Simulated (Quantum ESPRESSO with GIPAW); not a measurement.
# Solid-state NMR of SiS2 by GIPAW

Wanted: NMR shieldings for each site of SiS2.

Method: DFT, PBEsol, plane-wave PAW (pslibrary 1.0.0 recipes), scalar-relativistic, GIPAW; a patched development version of the program, in Quantum ESPRESSO with GIPAW 8.0dev (patched build).

## (1) The structure

The structure is orthorhombic, space group Ibam (No. 72). Conventional cell: a = 5.564 Å, b = 9.545 Å, c = 5.552 Å, α = 90.00°, β = 90.00°, γ = 90.00°. Nearest to S lie 2 Si at 2.14 Å. Nearest to Si lie 4 S at 2.14 Å. Farther neighbours and most contacts between anions are not listed.

The cell is an entry of the Crystallography Open Database; it need not be the form that is stable at ambient conditions.

This structure had its atoms relaxed beforehand (DFT, PBEsol, plane-wave PAW (pslibrary 1.0.0 recipes), Quantum ESPRESSO with GIPAW), starting from the database entry, since shieldings follow bond lengths closely.

## (2) The SCF step

First the ground state. The response equations take the occupied wavefunctions as exact, so conv_thr is set much tighter than for an energy. No empty states are asked for: the response is solved without them. The mesh has a spacing of 0.27 Å⁻¹ at most. The PAW files were made with ld1.x from the pslibrary 1.0.0 recipes, with GIPAW reconstruction switched on.

Input file scf.in:

```
&control
  calculation = 'scf'
  prefix = 'x'
  outdir = './tmp/'
  pseudo_dir = './'
/
&system
  ibrav = 0
  nat = 6
  ntyp = 2
  ecutwfc = 55
  ecutrho = 330
  nbnd = 16
/
&electrons
  conv_thr = 1.0d-10
  mixing_beta = 0.7
  electron_maxstep = 100
/
ATOMIC_SPECIES
  S 32.060 S.pbesol-n-kjpaw_psl.1.0.0-gipaw.UPF
  Si 28.085 Si.pbesol-n-kjpaw_psl.1.0.0-gipaw.UPF
CELL_PARAMETERS angstrom
  -2.78200000 4.77250000 2.77600000
  2.78200000 -4.77250000 2.77600000
  2.78200000 4.77250000 -2.77600000
ATOMIC_POSITIONS crystal
  S 0.38112994 0.70991132 0.09104126
  S 0.61887006 0.29008868 0.90895874
  S 0.88112994 0.79008868 0.67121862
  S 0.11887006 0.20991132 0.32878138
  Si 0.25000000 0.25000000 -0.00000000
  Si 0.75000000 0.75000000 -0.00000000
K_POINTS automatic
  6 6 6 0 0 0
```

On the command line:

```sh
mpirun -np 4 pw.x -nk 4 -in scf.in > scf.out
```

What it wrote:

```text
using ibrav=0 with symmetry is DISCOURAGED, use correct ibrav instead

     bravais-lattice index     =            0
     lattice parameter (alat)  =      11.6831  a.u.
     unit-cell volume          =     994.8993 (a.u.)^3
     number of atoms/cell      =            6
     number of atomic types    =            2
     number of electrons       =        32.00
     number of Kohn-Sham states=           16
     kinetic-energy cutoff     =      55.0000  Ry
     charge density cutoff     =     330.0000  Ry
     scf convergence threshold =      1.0E-10
     mixing beta               =       0.7000
     number of iterations used =            8  plain     mixing
     Exchange-correlation= SLA-PW-PSX-PSC
                           (   1   4  10   8   0   0   0)
[...]
S                 6.00    32.06000     S ( 1.00)
     Si                4.00    28.08500     Si( 1.00)

      8 Sym. Ops., with inversion, found ( 4 have fractional translation)
[...]
number of k points=    46
[...]
Dense  grid:   100789 G-vectors     FFT dimensions: (  72,  72,  72)

     Smooth grid:    54875 G-vectors     FFT dimensions: (  60,  60,  60)

     Initial potential from superposition of free atoms

     starting charge      31.9988, renormalised to      32.0000
     Starting wfcs are   24 randomized atomic wfcs

     Self-consistent Calculation

     iteration #  1     ecut=    55.00 Ry     beta= 0.70
     Davidson diagonalization with overlap
     ethr =  1.00E-02,  avg # of iterations =  2.0

     Threshold (ethr) on eigenvalues was too large:
     Diagonalizing with lowered threshold

     Davidson diagonalization with overlap
     ethr =  6.45E-04,  avg # of iterations =  2.9

     total energy              =    -351.48791413 Ry
     estimated scf accuracy    <       0.20903116 Ry

     iteration #  2     ecut=    55.00 Ry     beta= 0.70
     Davidson diagonalization with overlap
     ethr =  6.53E-04,  avg # of iterations =  2.0

     total energy              =    -351.53168609 Ry
     estimated scf accuracy    <       0.02091761 Ry

     iteration #  3     ecut=    55.00 Ry     beta= 0.70
[...]
total energy              =    -351.53490901 Ry
     estimated scf accuracy    <       0.00099177 Ry

[...]
total energy              =    -351.53525502 Ry
[...]
iteration #  9     ecut=    55.00 Ry     beta= 0.70
     Davidson diagonalization with overlap
     ethr =  1.22E-10,  avg # of iterations =  2.5

     total energy              =    -351.53525503 Ry
     estimated scf accuracy    <          1.3E-09 Ry

     iteration # 10     ecut=    55.00 Ry     beta= 0.70
     Davidson diagonalization with overlap
     ethr =  3.96E-12,  avg # of iterations =  5.2

     End of self-consistent calculation
     [one-electron energies left out]

!    total energy              =    -351.53525503 Ry
     total all-electron energy =     -4346.855027 Ry
     estimated scf accuracy    <          4.8E-11 Ry

     The total energy is the sum of the following terms:
     one-electron contribution =     -11.68715416 Ry
     hartree contribution      =      19.95126642 Ry
     xc contribution           =     -32.43989756 Ry
     ewald contribution        =     -78.71652559 Ry
     one-center paw contrib.   =    -248.64294414 Ry

     convergence has been achieved in  10 iterations
[...]
JOB DONE.
```

Run time: 58 s. Hardware: 4 MPI ranks of Arm Neoverse V1, shared host; peak memory 0.87 GiB; 3.9 min of CPU time.

It converged in 10 cycles to an estimated accuracy of 5e-11 Ry, on 46 irreducible k-points.

## (3) Shieldings

The job finds the current that a weak uniform field induces (applied as a long wave, q_gipaw) and the field that this current makes at each nucleus. On atoms with p or d valence electrons much of the paramagnetic part arises close to the nucleus, where the PAW partial waves rebuild the true states. pawproj makes the reconstruction use the PAW data sets' own projectors.

Input file nmr.in:

```
&inputgipaw
  job = 'nmr'
  prefix = 'x'
  tmp_dir = './tmp/'
  restart_mode = 'from_scratch'
  verbosity = 'low'
  q_gipaw = 0.01
  spline_ps = .true.
  conv_threshold = 1.0d-11
  use_nmr_macroscopic_shape = .false.
  pawproj(1) = .true.
  pawproj(2) = .true.
/
```

On the command line:

```sh
mpirun -np 4 gipaw.x -in nmr.in > nmr.out
```

What it wrote:

```text
[banner, memory and clock lines left out]
[a note of our patched build left out]

     Parallelizing q-star over 1 images

     IMPORTANT: XC functional enforced from input :
     Exchange-correlation= PBESOL
                           (   1   4  10   8   0   0   0)
     Any further DFT definition will be discarded
     Please, verify this is what you really want

[...]
alpha_pv=     29.2486 eV

     spline_ps is .false., expect some extrapolation errors

     q-space interpolation up to    66.00 Rydberg

     GIPAW job: nmr
     NMR macroscopic correction: no
[...]
Computing the magnetic susceptibility     isolve=0    ethr=  0.1000E-10
     Starting from scratch
     k-point #    1 of    46      pool #  1    cpu time:       1.3
[...]
End of magnetic susceptibility calculation

     f-sum rule (1st term):
           -34.2259         -0.0000         -0.0000
             0.0000        -34.2251          0.0000
             0.0000          0.0000        -34.2903

     f-sum rule (2nd term):
            -0.4904         -0.0000         -0.0000
            -0.0000         -0.4912         -0.0000
            -0.0000         -0.0000         -0.4266

     f-sum rule (should be   -34.7165):
           -34.7164         -0.0000         -0.0000
             0.0000        -34.7164          0.0000
             0.0000          0.0000        -34.7169

[... susceptibilities left out ...]
     Contributions to the NMR chemical shifts: -------------------------------

     Macroscopic shape contribution in ppm:                    0.00
             0.0000          0.0000          0.0000
             0.0000          0.0000          0.0000
             0.0000          0.0000          0.0000

     Core contribution in ppm:

     Atom  1  S   pos: (  0.188914 -0.183522  0.449014)  core sigma:         978.84
     Atom  2  S   pos: (  0.261071  0.955468  0.000000)  core sigma:         978.84
     Atom  3  S   pos: (  0.261071  0.588423  0.449014)  core sigma:         978.84
     Atom  4  S   pos: (  0.188914  0.183522  0.000000)  core sigma:         978.84
     Atom  5  Si  pos: (  0.000000  0.000000  0.224507)  core sigma:         836.91
     Atom  6  Si  pos: ( -0.000000 -0.000000  0.673521)  core sigma:         836.91

     Bare contribution in ppm:

     Atom  1  S   pos: (  0.188914 -0.183522  0.449014)  bare sigma:          14.23
[...]
Atom  2  S   pos: (  0.261071  0.955468  0.000000)  bare sigma:          14.23
[...]
Atom  3  S   pos: (  0.261071  0.588423  0.449014)  bare sigma:          14.23
[...]
Atom  4  S   pos: (  0.188914  0.183522  0.000000)  bare sigma:          14.23
[...]
Atom  5  Si  pos: (  0.000000  0.000000  0.224507)  bare sigma:         -27.86
[...]
Atom  6  Si  pos: ( -0.000000 -0.000000  0.673521)  bare sigma:         -27.86
[...]
Diamagnetic contribution in ppm:

     Atom  1  S   pos: (  0.188914 -0.183522  0.449014)  dia sigma:          -5.56
[...]
Atom  2  S   pos: (  0.261071  0.955468  0.000000)  dia sigma:          -5.56
[...]
Atom  3  S   pos: (  0.261071  0.588423  0.449014)  dia sigma:          -5.56
[...]
Atom  4  S   pos: (  0.188914  0.183522  0.000000)  dia sigma:          -5.56
[...]
Atom  5  Si  pos: (  0.000000  0.000000  0.224507)  dia sigma:           1.62
[...]
Atom  6  Si  pos: ( -0.000000 -0.000000  0.673521)  dia sigma:           1.62
[...]
Paramagnetic contribution in ppm:

     Atom  1  S   pos: (  0.188914 -0.183522  0.449014)  para sigma:        -742.80
[...]
Atom  2  S   pos: (  0.261071  0.955468  0.000000)  para sigma:        -742.80
[...]
Atom  3  S   pos: (  0.261071  0.588423  0.449014)  para sigma:        -742.80
[...]
Atom  4  S   pos: (  0.188914  0.183522  0.000000)  para sigma:        -742.80
[...]
Atom  5  Si  pos: (  0.000000  0.000000  0.224507)  para sigma:        -504.31
[...]
Atom  6  Si  pos: ( -0.000000 -0.000000  0.673521)  para sigma:        -504.31
[...]
Paramagnetic US occ-occ contribution in ppm:

     Atom  1  S   pos: (  0.188914 -0.183522  0.449014)  para_oo sigma:          -2.10
[...]
Atom  2  S   pos: (  0.261071  0.955468  0.000000)  para_oo sigma:          -2.10
[...]
Atom  3  S   pos: (  0.261071  0.588423  0.449014)  para_oo sigma:          -2.10
[...]
Atom  4  S   pos: (  0.188914  0.183522  0.000000)  para_oo sigma:          -2.10
[...]
Atom  5  Si  pos: (  0.000000  0.000000  0.224507)  para_oo sigma:          -1.85
[...]
Atom  6  Si  pos: ( -0.000000 -0.000000  0.673521)  para_oo sigma:          -1.85
[...]
Paramagnetic US L_R Q_R contribution in ppm:

     Atom  1  S   pos: (  0.188914 -0.183522  0.449014)  para_lq sigma:         126.28
[...]
Atom  2  S   pos: (  0.261071  0.955468  0.000000)  para_lq sigma:         126.28
[...]
Atom  3  S   pos: (  0.261071  0.588423  0.449014)  para_lq sigma:         126.28
[...]
Atom  4  S   pos: (  0.188914  0.183522  0.000000)  para_lq sigma:         126.28
[...]
Atom  5  Si  pos: (  0.000000  0.000000  0.224507)  para_lq sigma:          24.92
[...]
Atom  6  Si  pos: ( -0.000000 -0.000000  0.673521)  para_lq sigma:          24.92
[...]
Total NMR chemical shifts in ppm: ---------------------------------------
     (adopting the Simpson convention for anisotropy and asymmetry)-----------

     Atom  1  S   pos: (  0.188914 -0.183522  0.449014)  Total sigma:         368.89
           366.3086       -153.0583         -0.0000
          -143.2993        358.4670         -0.0000
            -0.0000          0.0000        381.8951

     S       1    anisotropy:   -232.10    eta:    0.8319
[...]
Atom  2  S   pos: (  0.261071  0.955468  0.000000)  Total sigma:         368.89
[... its tensor is left out ...]
     Atom  3  S   pos: (  0.261071  0.588423  0.449014)  Total sigma:         368.89
[... its tensor is left out ...]
     Atom  4  S   pos: (  0.188914  0.183522  0.000000)  Total sigma:         368.89
[... its tensor is left out ...]
     Atom  5  Si  pos: (  0.000000  0.000000  0.224507)  Total sigma:         329.43
           369.8978          0.0000          0.0000
            -0.0000        382.9851         -0.0000
             0.0000          0.0000        235.4060

     Si      5    anisotropy:   -141.04    eta:    0.1392
[...]
Atom  6  Si  pos: ( -0.000000 -0.000000  0.673521)  Total sigma:         329.43
[... its tensor is left out ...]
```

Run time: 14 min. Hardware: 4 MPI ranks; peak memory 0.5 GiB.

The f-sum rule is met to 4.0e-4 of 34.7 (0.001 %). Converged shieldings require that this miss be small, but a small miss does not prove them.

From the symmetric part of each tensor, with principal values σ11 ≤ σ22 ≤ σ33: σ_iso is their mean, the span is σ33 − σ11 and the skew 3(σ_iso − σ22)/span. (gipaw.x prints an anisotropy in another convention.)

| site | atom no. | atoms in cell | σ_iso (ppm) | span (ppm) | skew |
| --- | --- | --- | --- | --- | --- |
| S | 1 | 4 | 368.9 | 296.5 | -0.13 |
| Si | 5 | 2 | 329.4 | 147.6 | -0.82 |

The macroscopic shape term is switched off. For a spherical sample the valence susceptibility of this run would add about 7 ppm to every site, a rough estimate, since the susceptibility converges slowly and lacks part of the PAW terms. Differences within the crystal don't depend on it, but shieldings of different compounds can't be compared to better than a few ppm without it.

In this run the largest span is that of S (site symmetry m), with principal values 214.2, 381.9 and 510.6 ppm.

33S also has a quadrupolar coupling here. It is not given: on PAW files the efg job of this gipaw.x leaves out the augmentation charge of neighbouring atoms and can miss by tens of per cent.

## (4) NMR parameters by site

Covalently bonded atoms count as neighbours within 1.18 times the sum of their radii. Otherwise a cation's neighbours lie within 1.2 times its shortest bond (1.3 for large cations, each anion's radius taken off where they differ), and an anion's are the cations that count it.

| site | atom no. | atoms in cell | surroundings | bonds (Å) | σ_iso (ppm) |
| --- | --- | --- | --- | --- | --- |
| S | 1 | 4 | bound to Si2 | 2.140 | 368.9 |
| Si | 5 | 2 | SiS4 | 2.140 | 329.4 |

Simulated spectrum: 29Si MAS at 12.5 kHz, 9.4 T (79.6 MHz), lines broadened by 0.8 ppm; the axis counts ppm from the isotropic position of Si, as −Δσ; rigid lattice, with dipolar and J couplings left out. Its lines over 1.5 % of the strongest:

| offset (ppm) | area |
| --- | --- |
| 157.1 | 0.02 |
| 0.0 | 1.00 |
| -157.1 | 0.03 |

Spinning sidebands lie 157.1 ppm apart.

## (5) Summary of results

```yaml
29si_shielding_without_shape_term: 329.4 ppm
33s_shielding_without_shape_term: 368.9 ppm
```

What this shows: 29Si has one site (SiS4), with isotropic shielding 329.4 ppm (shape term left out). A shift needs a reference, δ = σ_ref − σ, fixed on measured compounds; for 29Si of this kind at this level too few were at hand, or they scattered too widely about a line, so none is given. No sound run at another cutoff or mesh is at hand, so convergence rests on the f-sum rule and on experience with these files. This build of gipaw.x prints that it is not audited and that its numbers are no references by themselves. It also reports spline_ps as false although the input sets it; why was not traced.

[Banner, clock, file and message-heading lines were taken out of the pw.x and gipaw.x logs.]

[Logs are printed without paths, hosts, clocks, repeated set-up lines and the standing remarks that a program may print on its own settings, such as how far it seeks lower states.]

[Hosts, paths, dates, database ids (printed as entryN), source tags and the programs' standing remarks are cut or masked in the printed files.]

[Where no reference line passes its bar on scatter, no shift is given, so a measured shift of this compound may stand uncompared.]
